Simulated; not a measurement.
```
! title: Screened interactions in WO3 (Pm-3m)
! method: DFT, LDA, plane waves, PAW (and 1 further level or step)
! program: unnamed code
! settings of one run: cutoff 420 eV, 6×6×6 k-mesh, smearing width 0.08 eV, default PAW, coordination {"W": "octahedral"}, magnetic state non-magnetic by constraint
! cost: 3 runs, 57 s in all on 4 threads of Intel Xeon Platinum 8559C (Emerald Rapids), shared host (the runs of this entry)
! notes: The cell and positions are those that the Materials Project relaxed with its own functionals (PBE, PBE+U or r2SCAN), kept fixed. Limits: no spin-orbit coupling. Spin-orbit coupling, which is strong for atoms this heavy, is left out.
! W t2g: U 2.03 eV, U′ 1.45 eV, J 0.26 eV, bare V 11.0 eV
! W t2g + anion p: U 6.70 eV, U′ 5.69 eV, J 0.51 eV, bare V 14.6 eV
! method: constrained RPA on non-magnetic LDA, 4×4×4 mesh, static; search for lower states off
CELL_PARAMETERS angstrom
0.00000 -3.80620 0.00000
0.00000 0.00000 3.80620
-3.80620 0.00000 0.00000
ATOMIC_POSITIONS crystal
W 0.00000 0.00000 0.00000
O 0.00000 0.00000 0.50000
O 0.00000 0.50000 0.00000
O 0.50000 0.00000 0.00000
```

[Paths, hosts, dates, memory and timing lines, banners, echoed tables and standing remarks are left out of the program output.]

[Logs are printed without paths, hosts, clocks, repeated set-up lines and the standing remarks that a program may print on its own settings, such as how far it seeks lower states.]

[Runs of the session that timed out or met a known fault of the program may be left out.]

[Hosts, paths, dates, database ids (printed as entryN), source tags and the programs' standing remarks are cut or masked in the printed files.]
